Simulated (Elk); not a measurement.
# Cost against accuracy in the optics of BeTe

Aim: to see which settings the spectrum of BeTe depends on, and what each costs. The cell comes from an older database entry, whose edges can differ from later determinations, mostly by under a per cent.

Method: DFT, LDA, all-electron APW+lo, Dirac cores, scalar-relativistic bands, independent-particle optical response without local fields, in Elk 11.2.3 (patched build).

The database entry behind the starting cell differs from later determinations by our own check (an axis about 1.5 % short against later determinations), so it need not match the best structure at ambient conditions.

## Step 1: The structure

It takes space group F-43m (No. 216, cubic). Conventional cell: a = 5.540 Å, b = 5.540 Å, c = 5.540 Å, α = 90.00°, β = 90.00°, γ = 90.00°. Nearest to Te lie 4 Be at 2.40 Å. Nearest to Be lie 4 Te at 2.40 Å. Farther neighbours and most contacts between anions are not listed.

## Step 2: Ground state

First the ground state: is it a metal or has it a gap?

This step: DFT, LDA, all-electron APW+lo, Dirac cores, scalar-relativistic bands, ground state (Elk 11.2.3 (patched build)).

File elk.in:

```
tasks
  0
  120

xctype
  3

nempty
  12

lorbcnd
  .true.

rgkmax
  7.0

swidth
  0.0018375

maxscl
  100

epsengy
  1e-05

sppath
  './'

avec
  0.000000000000 5.234541365213 5.234541365213
  5.234541365213 0.000000000000 5.234541365213
  5.234541365213 5.234541365213 0.000000000000

atoms
  2
  'Te.in'
  1
  0.750000000000 0.750000000000 0.750000000000   0.000 0.000 0.000
  'Be.in'
  1
  0.000000000000 0.000000000000 0.000000000000   0.000 0.000 0.000

ngridk
  10 10 10
```

On the command line:

```bash
$ OMP_NUM_THREADS=4 elk
```

Numbers of over 12 decimals in the logs are rounded to 6 here.

The program printed:

```text
┌─────────────────────────┐
│ Elk code version 11.2.3 │
└─────────────────────────┘

All units are atomic (Hartree, Bohr, etc.)

┌─────────────────────────────────────────────────┐
│ Ground-state run starting from atomic densities │
└─────────────────────────────────────────────────┘

Lattice vectors :
   0.000000000       5.234541365       5.234541365
   5.234541365       0.000000000       5.234541365
   5.234541365       5.234541365       0.000000000

Reciprocal lattice vectors :
 -0.6001657900      0.6001657900      0.6001657900
[...]
species : 1 (Te)
   atom 1                    :    50.19275328     (  0.4104164091E-03)
  species : 2 (Be)
   atom 1                    :    2.775585814     (  0.1235198137E-02)
 total in muffin-tins        :    52.96833909
 total calculated charge     :    55.99847813
 total charge                :    56.00000000
 error                       :   0.1521865189E-02

┌──────────────────────────────┐
│ Self-consistent loop stopped │
└──────────────────────────────┘

Warning : core states of species 1 leak from the muffin-tin :   0.4104164091E-03

Warning : core states of species 2 leak from the muffin-tin :   0.1235198137E-02

Wrote STATE.OUT
[key lines of the parts left out:]
total energy                :     -6805.9266698820
```

The job ended after 14 s (4 threads of Arm Neoverse V1, shared host; peak memory 0.08 GiB).

This step gave:

```
total energy           : -6806 Ha
Fermi energy           : 6.016 eV
DOS at the Fermi level : 6.28e-9 states/eV/cell
gap on the k-mesh      : 1.770 eV
direct gap on the mesh : 3.580 eV
```

There is a gap, 1.77 eV on this mesh (points off the mesh can give less), so no carriers' term is needed.

## Step 3: Independent particles

With the density converged, the vertical transitions are summed over the zone.

This step: DFT, LDA, all-electron APW+lo, Dirac cores, scalar-relativistic bands, independent-particle optical response without local fields (Elk 11.2.3 (patched build)).

elk.in: that of step 2 with these lines changed.

```diff
@@ -1,4 +1,6 @@
 tasks
-  0
-  120
+  121
+
+optcomp
+  1 1
 
@@ -17,9 +19,7 @@
 swidth
-  0.0018375
+  0.0055124
 
-maxscl
-  100
-
-epsengy
-  1e-05
+wplot
+  400 100 0
+  0.0 0.58799
```

On the command line:

```bash
$ OMP_NUM_THREADS=4 elk
```

The program printed:

```text
┌─────────────────────────────────┐
│ Elk code version 11.2.3 started │
└─────────────────────────────────┘

┌────────────────────┐
│ Current task : 121 │
└────────────────────┘

Info(findsymcrys): atomic basis shift (lattice) :
  0.2500000000      0.2500000000      0.2500000000
See GEOMETRY.OUT for new atomic positions

Info(dielectric):
 dielectric tensor written to EPSILON_ij.OUT
 optical conductivity written to SIGMA_ij.OUT
 for components
  i = 1, j = 1

┌──────────────────┐
│ Elk code stopped │
└──────────────────┘
```

It took 1.2 s on 4 threads; peak memory 0.04 GiB; 4.4 s of CPU time.

Read-outs, printed or worked out from the files:

```
electronic dielectric constant ε∞, mean over x, y and z (by symmetry where fewer were run) : 8.146
main peak of Im epsilon, first axis                                                        : 5.000 eV
```

The Im ε, E ∥ x has structure finer than the step of the table below, so its rows give means over 0.5 eV, whole bins alone (the curve runs from 0 to 16.0 eV). Peaks (eV: height): 5.00: 29.2, 5.96: 19.2.

Values under the direct gap are tails of Lorentzian lines. The Im ε, E ∥ x by photon energy; means over each step:

```tsv
photon energy (eV)	Im ε, E ∥ x
0.5	0.0397
1.0	0.0849
1.5	0.143
2.0	0.230
2.5	0.380
3.0	0.730
3.5	2.51
4.0	8.66
4.5	14.2
5.0	23.7
5.5	15.3
6.0	16.6
6.5	10.00
7.0	4.72
7.5	3.61
8.0	4.24
8.5	3.46
9.0	2.59
9.5	1.52
10.0	1.63
10.5	1.47
11.0	1.27
11.5	1.17
12.0	0.938
12.5	0.800
13.0	0.647
13.5	0.715
14.0	0.617
14.5	0.547
15.0	0.438
15.5	0.480
```

## Step 4: RPA with local fields

The induced potential is part of this response.

This step: DFT, LDA, all-electron APW+lo, Dirac cores, scalar-relativistic bands, RPA, optical limit (Elk 11.2.3 (patched build)).

elk.in: that of step 3 with these lines changed.

```diff
@@ -1,3 +1,9 @@
 tasks
-  121
+  320
+
+fxctype
+  1
+
+gmaxrf
+  2.0
```

On the command line:

```bash
$ OMP_NUM_THREADS=4 elk
```

The program printed:

```text
┌─────────────────────────────────┐
│ Elk code version 11.2.3 started │
└─────────────────────────────────┘

┌────────────────────┐
│ Current task : 320 │
└────────────────────┘

Info(findsymcrys): atomic basis shift (lattice) :
  0.2500000000      0.2500000000      0.2500000000
See GEOMETRY.OUT for new atomic positions

Info(tddftlr):
 Dielectric tensor written to EPSILON_TDDFT_ij.OUT
 Inverse written to EPSINV_TDDFT_ij.OUT
 Macroscopic part written to EPSM_TDDFT_ij.OUT
 for components
  i = 1, j = 1

 Faraday angle parameters Δδ and Δβ written to FARADAY.OUT
 MOKE Kerr angle written to KERR_TDDFT.OUT
 Magnetic linear dichroism (MLD) spectrum written to MLD.OUT

 Note that the q-vector is zero and therefore the head of the
 tensor is a 3 × 3 matrix and the wings are 3 × ngrf matrices

┌──────────────────┐
│ Elk code stopped │
└──────────────────┘
```

Elapsed: 2.4 min, on 4 threads; peak memory 0.11 GiB.

Read-outs, printed or worked out from the files:

* electronic dielectric constant ε∞, mean over x, y and z (by symmetry where fewer were run): 7.101
* main peak of Im epsilon, first axis: 5.045 eV

The runs together. Table of Im ε by photon energy; read off at these points:

```tsv
photon energy (eV)	base run	RPA with local fields
0.0	0	-
0.5	0.0395	0.0318
1.0	0.0843	0.0677
1.5	0.142	0.114
2.0	0.227	0.181
2.5	0.373	0.294
3.0	0.699	0.543
3.5	2.22	1.69
4.0	9.44	6.99
4.5	13.0	9.58
5.0	29.2	22.7
5.5	15.4	12.1
6.0	18.8	16.7
6.5	10.3	11.3
7.0	4.49	4.89
7.5	3.83	3.55
8.0	4.47	3.77
8.5	3.17	3.34
9.0	2.66	3.35
9.5	1.46	1.57
10.0	1.66	1.75
10.5	1.57	1.71
11.0	1.34	1.38
11.5	1.17	1.23
12.0	0.875	0.996
12.5	0.766	0.881
13.0	0.617	0.676
13.5	0.714	0.664
14.0	0.607	0.641
14.5	0.534	0.603
15.0	0.404	0.432
15.5	0.477	0.526
```

ε∞ goes from 8.15 to 7.10 and the main peak goes from 5.00 to 5.04 eV, at 11 times the base run's time with the bands' step included (this step alone took 2.4 min, against 1.2 s).

## Step 5: Bootstrap kernel

A long-range kernel whose strength is iterated with ε.

This step: DFT, LDA, all-electron APW+lo, Dirac cores, scalar-relativistic bands, linear-response TDDFT with the bootstrap kernel, optical limit (Elk 11.2.3 (patched build)).

elk.in: that of step 4 with these lines changed.

```diff
@@ -4,3 +4,3 @@
 fxctype
-  1
+  210
```

On the command line:

```bash
$ OMP_NUM_THREADS=4 elk
```

The program printed:

```text
┌─────────────────────────────────┐
│ Elk code version 11.2.3 started │
└─────────────────────────────────┘

┌────────────────────┐
│ Current task : 320 │
└────────────────────┘

Info(findsymcrys): atomic basis shift (lattice) :
  0.2500000000      0.2500000000      0.2500000000
See GEOMETRY.OUT for new atomic positions
Info(tddftlr): done 10 bootstrap iterations
 head of matrix v⁻¹⸍² f_xc v⁻¹⸍² :   0.1085332691
  multiplied by -4π gives α :   -1.363869283

Info(tddftlr):
 Dielectric tensor written to EPSILON_TDDFT_ij.OUT
 Inverse written to EPSINV_TDDFT_ij.OUT
 Macroscopic part written to EPSM_TDDFT_ij.OUT
 for components
  i = 1, j = 1

 Faraday angle parameters Δδ and Δβ written to FARADAY.OUT
 MOKE Kerr angle written to KERR_TDDFT.OUT
 Magnetic linear dichroism (MLD) spectrum written to MLD.OUT

 Note that the q-vector is zero and therefore the head of the
 tensor is a 3 × 3 matrix and the wings are 3 × ngrf matrices

┌──────────────────┐
│ Elk code stopped │
└──────────────────┘
```

It took 2.4 min on 4 threads; peak memory 0.12 GiB.

Numbers from this step:

```
electronic dielectric constant ε∞, mean over x, y and z (by symmetry where fewer were run) : 7.746
main peak of Im epsilon, first axis                                                        : 4.957 eV
```

The Im ε has structure finer than the step of the table below, so its rows give means over 0.5 eV, whole bins alone (the curve runs from 0.0400 to 16.0 eV). Peaks (eV: height): RPA with local fields 5.04: 23.6, 6.00: 16.7; bootstrap kernel 4.96: 26.0, 5.96: 15.2.

The runs together. The Im ε by photon energy; means over each step:

```tsv
photon energy (eV)	RPA with local fields	bootstrap kernel
0.5	0.0320	0.0393
1.0	0.0682	0.0842
1.5	0.115	0.143
2.0	0.182	0.232
2.5	0.299	0.392
3.0	0.567	0.783
3.5	1.90	2.95
4.0	6.48	10.2
4.5	10.3	15.3
5.0	18.8	21.2
5.5	12.5	12.3
6.0	14.7	13.3
6.5	10.7	8.57
7.0	5.16	4.17
7.5	3.42	3.02
8.0	3.88	3.59
8.5	3.73	3.37
9.0	3.13	2.78
9.5	1.66	1.52
10.0	1.69	1.58
10.5	1.56	1.46
11.0	1.31	1.24
11.5	1.26	1.20
12.0	1.06	1.01
12.5	0.913	0.869
13.0	0.702	0.672
13.5	0.709	0.687
14.0	0.665	0.643
14.5	0.606	0.587
15.0	0.463	0.451
15.5	0.512	0.500
```

Against “RPA with local fields”: ε∞ goes from 7.10 to 7.75 and the main peak goes from 5.04 to 4.96 eV, at about the same cost with the bands' step included (this step alone took 2.4 min, against 2.4 min).

## Step 6: Ground state with PBE

The potential changes, so the ground state is converged anew from the last density.

This step: DFT, PBE, all-electron APW+lo, Dirac cores, scalar-relativistic bands, ground state (Elk 11.2.3 (patched build)).

elk.in: that of step 5 with these lines changed.

```diff
@@ -1,15 +1,7 @@
 tasks
-  320
-
-fxctype
-  210
-
-gmaxrf
-  2.0
-
-optcomp
-  1 1
+  1
+  120
 
 xctype
-  3
+  20
 
@@ -25,7 +17,9 @@
 swidth
-  0.0055124
+  0.0018375
 
-wplot
-  400 100 0
-  0.0 0.58799
+maxscl
+  100
+
+epsengy
+  1e-05
```

On the command line:

```bash
$ OMP_NUM_THREADS=4 elk
```

The program printed:

```text
       :     -8279.0032763116
 xc potential                :     -231.48932242390
 exchange                    :     -176.05720682084
 correlation                 :     -2.944928
 electron entropic           :    -0.11073525432587E-10
 total energy                :     -6809.9708271645

Density of states at Fermi energy :   0.1702464462E-06
 (states/Hartree/unit cell)

Estimated indirect band gap :   0.6506997586E-01
 from k-point 1 to k-point 41
Estimated direct band gap   :   0.1315365206
 at k-point 1

Charges :
[...]
species : 1 (Te)
   atom 1                    :    50.17778450     (  0.4075605430E-03)
  species : 2 (Be)
   atom 1                    :    2.777405090     (  0.1137865711E-02)
 total in muffin-tins        :    52.95518959
 total calculated charge     :    55.99856519
 total charge                :    56.00000000
 error                       :   0.1434809745E-02

┌──────────────────────────────┐
│ Self-consistent loop stopped │
└──────────────────────────────┘

Warning : core states of species 1 leak from the muffin-tin :   0.4075605430E-03

Warning : core states of species 2 leak from the muffin-tin :   0.1137865711E-02

Wrote STATE.OUT
[key lines of the parts left out:]
total energy                :     -6811.7035546375
```

Run time: 16 s. Hardware: 4 threads; peak memory 0.09 GiB.

Read-outs, printed or worked out from the files:

```
total energy           : -6812 Ha
Fermi energy           : 6.312 eV
DOS at the Fermi level : 3.11e-9 states/eV/cell
gap on the k-mesh      : 1.864 eV
direct gap on the mesh : 3.584 eV
```

With PBE the gap on the mesh is 1.86 eV, against 1.77 eV in the first ground state.

## Step 7: Functional PBE

Another local or semilocal functional on the same cell shows how much of the result is the choice of functional.

This step: DFT, PBE, all-electron APW+lo, Dirac cores, scalar-relativistic bands, independent-particle optical response without local fields (Elk 11.2.3 (patched build)).

elk.in: that of step 6 with these lines changed.

```diff
@@ -1,4 +1,6 @@
 tasks
-  1
-  120
+  121
+
+optcomp
+  1 1
 
@@ -17,9 +19,7 @@
 swidth
-  0.0018375
+  0.0055124
 
-maxscl
-  100
-
-epsengy
-  1e-05
+wplot
+  400 100 0
+  0.0 0.58799
```

On the command line:

```bash
$ OMP_NUM_THREADS=4 elk
```

The program printed:

```text
┌─────────────────────────────────┐
│ Elk code version 11.2.3 started │
└─────────────────────────────────┘

Info(readinput): the functional depends on the density's gradient
 muffin-tin radial points multiplied by    2.00000
 (not where nrmtscf is given)

┌────────────────────┐
│ Current task : 121 │
└────────────────────┘

Info(findsymcrys): atomic basis shift (lattice) :
  0.2500000000      0.2500000000      0.2500000000
See GEOMETRY.OUT for new atomic positions

Info(dielectric):
 dielectric tensor written to EPSILON_ij.OUT
 optical conductivity written to SIGMA_ij.OUT
 for components
  i = 1, j = 1

┌──────────────────┐
│ Elk code stopped │
└──────────────────┘
```

Wall time 1.3 s (4 threads); peak memory 0.04 GiB.

This step gave:

- electronic dielectric constant ε∞, mean over x, y and z (by symmetry where fewer were run): 8.043
- main peak of Im epsilon, first axis: 5.048 eV

The Im ε has structure finer than the step of the table below, so its rows give means over 0.5 eV, whole bins alone (the curve runs from 0 to 16.0 eV). Peaks (eV: height): base run 5.00: 29.2, 5.96: 19.2; functional PBE 5.04: 29.1, 6.00: 19.5.

The runs together. Table of Im ε by photon energy; means over each step:

```tsv
photon energy (eV)	base run	functional PBE
0.5	0.0397	0.0384
1.0	0.0849	0.0820
1.5	0.143	0.138
2.0	0.230	0.220
2.5	0.380	0.362
3.0	0.730	0.684
3.5	2.51	2.21
4.0	8.66	8.00
4.5	14.2	13.3
5.0	23.7	23.8
5.5	15.3	15.3
6.0	16.6	17.0
6.5	10.00	10.3
7.0	4.72	4.88
7.5	3.61	3.59
8.0	4.24	4.19
8.5	3.46	3.54
9.0	2.59	2.76
9.5	1.52	1.56
10.0	1.63	1.63
10.5	1.47	1.52
11.0	1.27	1.26
11.5	1.17	1.18
12.0	0.938	0.911
12.5	0.800	0.846
13.0	0.647	0.656
13.5	0.715	0.663
14.0	0.617	0.639
14.5	0.547	0.545
15.0	0.438	0.441
15.5	0.480	0.482
```

ε∞ goes from 8.15 to 8.04 and the main peak goes from 5.00 to 5.05 eV, at about the same cost with the bands' step included (this step alone took 1.3 s, against 1.2 s).

## Step 8: Ground state with TB-mBJ

This step: DFT, mBJ, all-electron APW+lo, Dirac cores, scalar-relativistic bands, ground state (Elk 11.2.3 (patched build)).

elk.in: that of step 7 with these lines changed.

```diff
@@ -1,9 +1,10 @@
 tasks
-  121
-
-optcomp
-  1 1
+  1
+  120
 
 xctype
-  20
+  100 208 12
+
+metagga
+  .true.
 
@@ -19,7 +20,9 @@
 swidth
-  0.0055124
+  0.0018375
 
-wplot
-  400 100 0
-  0.0 0.58799
+maxscl
+  100
+
+epsengy
+  1e-05
```

On the command line:

```bash
$ OMP_NUM_THREADS=4 elk
```

The program printed:

```text
0
 correlation                 :      0.000000
 electron entropic           :    -0.54960611758891E-11
 total energy                :     -6628.4996199850

Density of states at Fermi energy :   0.8173925478E-07
 (states/Hartree/unit cell)

Estimated indirect band gap :   0.6874597004E-01
 from k-point 1 to k-point 41
Estimated direct band gap   :   0.1319200877
 at k-point 1

Charges :
 core                        :    38.00000000
 valence                     :    18.00000000
 interstitial                :    3.044298666
[...]
species : 2 (Be)
   atom 1                    :    2.715130492     (  0.8789040242E-03)
 total in muffin-tins        :    52.98248536
 total calculated charge     :    55.99890259
 total charge                :    56.00000000
 error                       :   0.1097405556E-02

Tran-Blaha '09 constant c :    1.181027050

┌──────────────────────────────┐
│ Self-consistent loop stopped │
└──────────────────────────────┘

Warning : core states of species 1 leak from the muffin-tin :   0.3941257237E-03

Warning : core states of species 2 leak from the muffin-tin :   0.8789040242E-03

Wrote STATE.OUT
[key lines of the parts left out:]
total energy                :     -6632.4404407275
```

Run time: 61 s. Hardware: 4 threads; peak memory 0.16 GiB.

Read-outs, printed or worked out from the files:

- Fermi energy: 6.095 eV
- DOS at the Fermi level: 2.00e-9 states/eV/cell
- gap on the k-mesh: 2.523 eV
- direct gap on the mesh: 4.156 eV

With TB-mBJ the gap on the mesh is 2.52 eV, against 1.77 eV in the first ground state.

## Step 9: Functional TB-mBJ

TB-mBJ opens gaps towards measured values at semilocal cost, and tends to narrow the bands.

This step: DFT, mBJ, all-electron APW+lo, Dirac cores, scalar-relativistic bands, independent-particle optical response without local fields (Elk 11.2.3 (patched build)).

elk.in: that of step 8 with these lines changed.

```diff
@@ -1,4 +1,6 @@
 tasks
-  1
-  120
+  121
+
+optcomp
+  1 1
 
@@ -20,9 +22,7 @@
 swidth
-  0.0018375
+  0.0055124
 
-maxscl
-  100
-
-epsengy
-  1e-05
+wplot
+  400 100 0
+  0.0 0.58799
```

On the command line:

```bash
$ OMP_NUM_THREADS=4 elk
```

The program printed:

```text
┌─────────────────────────────────┐
│ Elk code version 11.2.3 started │
└─────────────────────────────────┘

Info(readinput): parameters set by metagga option
 lmaxi : 2
 gmaxvr :    16.00000000
 nrmtscf :    3.000000000
 msmgmt : 4
 epspot :    1000000.000
 epsengy :   0.1000000000E-05
 rminall :   0.1000000000E-04

┌────────────────────┐
│ Current task : 121 │
└────────────────────┘

Info(findsymcrys): atomic basis shift (lattice) :
  0.2500000000      0.2500000000      0.2500000000
See GEOMETRY.OUT for new atomic positions

Info(dielectric):
 dielectric tensor written to EPSILON_ij.OUT
 optical conductivity written to SIGMA_ij.OUT
 for components
  i = 1, j = 1

┌──────────────────┐
│ Elk code stopped │
└──────────────────┘
```

The job ended after 1.4 s (4 threads; peak memory 0.05 GiB; 5.3 s of CPU time).

Read-outs, printed or worked out from the files:

| Property | Result |
| --- | --- |
| electronic dielectric constant ε∞, mean over x, y and z (by symmetry where fewer were run) | 6.885 |
| main peak of Im epsilon, first axis | 5.502 eV |

TB-mBJ gaps from this build of Elk lie 0.1 to 0.25 eV off published all-electron values in test cases.

The Im ε has structure finer than the step of the table below, so its rows give means over 0.5 eV, whole bins alone (the curve runs from 0 to 16.0 eV). Peaks (eV: height): base run 5.00: 29.2, 5.96: 19.2; functional TB-mBJ 5.52: 26.0, 6.44: 18.9.

The runs together. Table of Im ε by photon energy; means over each step:

```tsv
photon energy (eV)	base run	functional TB-mBJ
0.5	0.0397	0.0255
1.0	0.0849	0.0536
1.5	0.143	0.0878
2.0	0.230	0.134
2.5	0.380	0.202
3.0	0.730	0.319
3.5	2.51	0.569
4.0	8.66	1.60
4.5	14.2	6.23
5.0	23.7	12.3
5.5	15.3	21.4
6.0	16.6	14.7
6.5	10.00	16.3
7.0	4.72	8.63
7.5	3.61	4.32
8.0	4.24	3.72
8.5	3.46	4.60
9.0	2.59	3.67
9.5	1.52	2.22
10.0	1.63	1.84
10.5	1.47	1.62
11.0	1.27	1.52
11.5	1.17	1.29
12.0	0.938	1.15
12.5	0.800	0.846
13.0	0.647	0.823
13.5	0.715	0.652
14.0	0.617	0.672
14.5	0.547	0.563
15.0	0.438	0.504
15.5	0.480	0.459
```

ε∞ goes from 8.15 to 6.88 and the main peak goes from 5.00 to 5.50 eV, at 4.2 times the base run's time with the bands' step included (this step alone took 1.4 s, against 1.2 s).

(Part 1 of 2 ends here.)

[Machine, clock and banner lines and Python warnings are left out of the logs.]

[Logs are printed without paths, hosts, clocks, repeated set-up lines and the standing remarks that a program may print on its own settings, such as how far it seeks lower states.]

[Hosts, paths, dates, database ids (printed as entryN), source tags and the programs' standing remarks are cut or masked in the printed files.]
